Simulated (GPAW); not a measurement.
# Optical spectrum of HfB2, level by level, part 2 of 2

How far do the settings move the optical read-outs of HfB2?

GPAW 26.7.0; DFT, PBE, plane-wave PAW (GPAW data sets), scalar-relativistic, RPA, optical limit.

So far. Step 5 (Fewer bands): The conductivity's main peak above 1 eV, at 9.79 eV before, now lies at 8.87 eV, at about the same cost with the bands' step included (this step alone took 11 s, against 18 s). The two runs hold different numbers of directions, so their times don't compare closely. Step 6 (Carrier damping, 0.4 eV): The conductivity's main peak above 1 eV stays at 9.79 eV, at about the same cost with the bands' step included (this step alone took 18 s, against 18 s).

**7. ALDA kernel (continued)**

Level of this step: DFT, PBE, plane-wave PAW (GPAW data sets), scalar-relativistic, linear-response TDDFT with the ALDA kernel, optical limit (GPAW).

The runs together. Im ε against photon energy; read off at these points:

```csv
photon energy (eV),base run,ALDA kernel
0.5,51.6,51.6
1.0,24.7,24.7
1.5,21.5,21.5
2.0,16.2,16.2
2.5,16.4,16.4
3.0,12.0,12.1
3.5,10.00,10.00
4.0,10.3,10.3
4.5,8.03,8.03
5.0,7.88,7.88
5.5,8.03,8.03
6.0,7.38,7.38
6.5,7.08,7.08
7.0,6.68,6.68
7.5,6.88,6.88
8.0,7.15,7.15
8.5,7.51,7.51
9.0,7.95,7.94
9.5,7.18,7.17
10.0,6.90,6.89
10.5,5.80,5.80
11.0,5.63,5.62
11.5,4.18,4.18
12.0,3.29,3.28
12.5,2.70,2.69
13.0,2.27,2.26
13.5,2.12,2.11
14.0,1.86,1.85
14.5,1.65,1.64
```

The conductivity's main peak above 1 eV stays at 9.79 eV, at about the same cost with the bands' step included (this step alone took 18 s, against 18 s). The two runs hold different numbers of directions, so their times don't compare closely.

**8. Coarser mesh, 12×12×12**

The spectrum is a sum over the zone, so the mesh is the first thing to converge.

This step: DFT, PBE, plane-wave PAW (GPAW data sets), scalar-relativistic, bands at fixed density (GPAW 26.7.0).

The input, nscf.py:

```python
from ase.dft.bandgap import bandgap
from gpaw import GPAW, FermiDirac

calc = GPAW('gs.gpw').fixed_density(kpts={'size': (12, 12, 12), 'gamma': True}, nbands=32, convergence={'bands': 26},
                                    occupations=FermiDirac(0.05), txt='nscf.txt')
print('gap (eV)', bandgap(calc, output=None)[0])
print('direct gap (eV)', bandgap(calc, direct=True, output=None)[0])
print('top band over the Fermi level (eV)', min(calc.get_eigenvalues(kpt=k)[25] for k in range(len(calc.get_ibz_k_points()))) - calc.get_fermi_level())
calc.write('full.gpw', mode='all')
```

The run is started by

```console
$ OMP_NUM_THREADS=1 python nscf.py
```

Numbers of over 12 decimals in the logs are rounded to 6 here.

Output:

```text
Diagonalizing LCAO Hamiltonian
Converting LCAO to pw mode
convergence criteria:
- Maximum integral of absolute [eigenst]ate change: 4e-08 eV^2 / valence electron
maximum number of iterations: 150

SCF iterations
|iter     |      energy | eigst |  dens |
|iter:   1||             | +2.53 |       |
|iter:   2||             | +0.35 |       |
|iter:   3||             | -1.38 |       |
|iter:   4||             | -3.11 |       |
|iter:   5||             | -4.74 |       |
|iter:   6||             | -6.50 |       |
|iter:   7||             | -7.63c|       |
SCF steps: 7
  __  _  _
 | _ |_)|_||  |
 |__||  | ||/\| - 26.7.0

Versions:
  Python: 3.12.14
  ASE:    3.29.0
  Numpy:  2.5.5
  Scipy:  1.18.1
  Libxc:  7.0.0

Input parameters:
  mode=PW(ecut=400.0),
  convergence={'bands': 26},
  gpts=array([15, 15, 18]),
  kpts=MonkhorstPack(size=(12, 12, 12), gamma=True),
  maxiter=150,
  nbands=32,
  occupations=Occupations(name='fermi-dirac', width=0.05, fixmagmom=False),
  parallel={},
  xc=XC(name='PBE')

--- standard output ---
gap (eV) 0.0
direct gap (eV) 0.0
top band over the Fermi level (eV) 25.034991
```

The job ended after 31 s (1 thread of Arm Neoverse V2, shared host; peak memory 0.19 GiB).

**9. Dielectric function on the coarser mesh, 12×12×12**

This step: DFT, PBE, plane-wave PAW (GPAW data sets), scalar-relativistic, RPA, optical limit (GPAW 26.7.0).

The input, df.py:

```python
from gpaw.response.df import DielectricFunction

df = DielectricFunction('full.gpw', frequencies={'type': 'nonlinear', 'domega0': 0.03, 'omega2': 8},
                        ecut=30,
                        eta=0.2,
                        nbands=26,
                        rate=0.1,
                        txt='df.txt')
for direction in ['x']:
    df.get_dielectric_function(xc='RPA', direction=direction, filename=f'df_{direction}.csv')
```

The run is started by

```console
$ OMP_NUM_THREADS=1 python df.py
```

Output:

```text
Using integrator: PointIntegrator
NonLinearFrequencyDescriptor(from 0.000 to 92.916 eV, 534 points)
Nonperiodic BCs:  [False False False]
Using integrator: PointIntegrator
NonLinearFrequencyDescriptor(from 0.000 to 92.916 eV, 534 points)
Nonperiodic BCs:  [False False False]
Using integrator: PointIntegrator

Calculating chi0 body with:
    Ground state adapter containing:
    Number of spins: 1
    Number of kpoints: 1728
    Number of irreducible kpoints: 133
    Number of completely occupied states: 8
    Number of partially occupied states: 10

[...]
Integral kind: spectral function wings

Calculating drude chi0 with:
    Number of frequency points:534
    Plasma frequency decay rate: 0.1 eV

    Ground state adapter containing:
    Number of spins: 1
    Number of kpoints: 1728
    Number of irreducible kpoints: 133
    Number of completely occupied states: 8
    Number of partially occupied states: 10

Symmetries of q_c:
    Direct symmetries (Uq -> q): 24
    Indirect symmetries (TUq -> q): 0
In total 24 allowed symmetries.

133 groups of equivalent kpoints. 92.303241% reduction.

Integral kind: intraband
Plasma frequency:
[[2.18-0.j 0.  +0.j 0.  +0.j]
 [0.  +0.j 2.18-0.j 0.  +0.j]
 [0.  +0.j 0.  +0.j 1.8 -0.j]]
```

Elapsed: 7.6 s, on 1 thread; peak memory 0.22 GiB.

The sum runs over mesh points 0.19 Å⁻¹ apart with no interpolation, so peaks are partly noise of the mesh, and the Drude plasma energy, a sum over the Fermi surface, isn't converged.

The Im ε has structure finer than the step of the table below, so its rows give means over 0.5 eV, whole bins alone (the curve runs from 0.305 to 15.0 eV). Peaks (eV: height): dielectric function on the coarser mesh, 12×12×12 1.80: 24.7, 3.14: 15.4.

The runs together. The Im ε by photon energy; means over each step:

```csv
photon energy (eV),base run,"dielectric function on the coarser mesh, 12×12×12"
1.0,25.5,19.2
1.5,21.7,19.7
2.0,16.5,21.0
2.5,16.0,11.9
3.0,12.1,13.7
3.5,10.2,10.6
4.0,10.0,8.95
4.5,8.17,8.30
5.0,7.88,8.16
5.5,8.01,7.89
6.0,7.50,7.14
6.5,7.04,7.35
7.0,6.73,6.80
7.5,6.88,6.55
8.0,7.14,7.08
8.5,7.58,8.17
9.0,7.88,7.43
9.5,7.29,7.26
10.0,6.92,7.02
10.5,5.90,5.86
11.0,5.54,5.50
11.5,4.22,4.40
12.0,3.28,3.24
12.5,2.71,2.51
13.0,2.29,2.40
13.5,2.12,2.19
14.0,1.87,1.77
14.5,1.66,1.68
```

**10. What came out**

| Item | Value |
| --- | --- |
| main peak of the optical conductivity above 1 eV, first axis | 9.79 eV |

What this shows: The conductivity's main peak above 1 eV moves most in “fewer bands” (-9 %). It changes by under 1 % in “ALDA kernel” and “carrier damping, 0.4 eV”. The carriers' damping of 0.1 eV is typed, not computed; it shapes the response at the lowest energies. Spin-orbit coupling is left out although heavy atoms are present. The sum runs over mesh points, so small or evenly spaced maxima can still be ripples of the mesh. In this version of GPAW the matrix elements of the optical limit are incomplete, which can lower ε − 1 by up to a tenth where first-row anions or d states rule, and shift it by more in d metals. GPAW's carrier term has the form −ωp²/(ω + i·rate)², which damps like twice the rate and fails at low energy, so the curves leave the lowest energies out.

[Machine, clock and banner lines and Python warnings are left out of the logs.]

[Logs are printed without paths, hosts, clocks, repeated set-up lines and the standing remarks that a program may print on its own settings, such as how far it seeks lower states.]

[Hosts, paths, dates, database ids (printed as entryN), source tags and the programs' standing remarks are cut or masked in the printed files.]
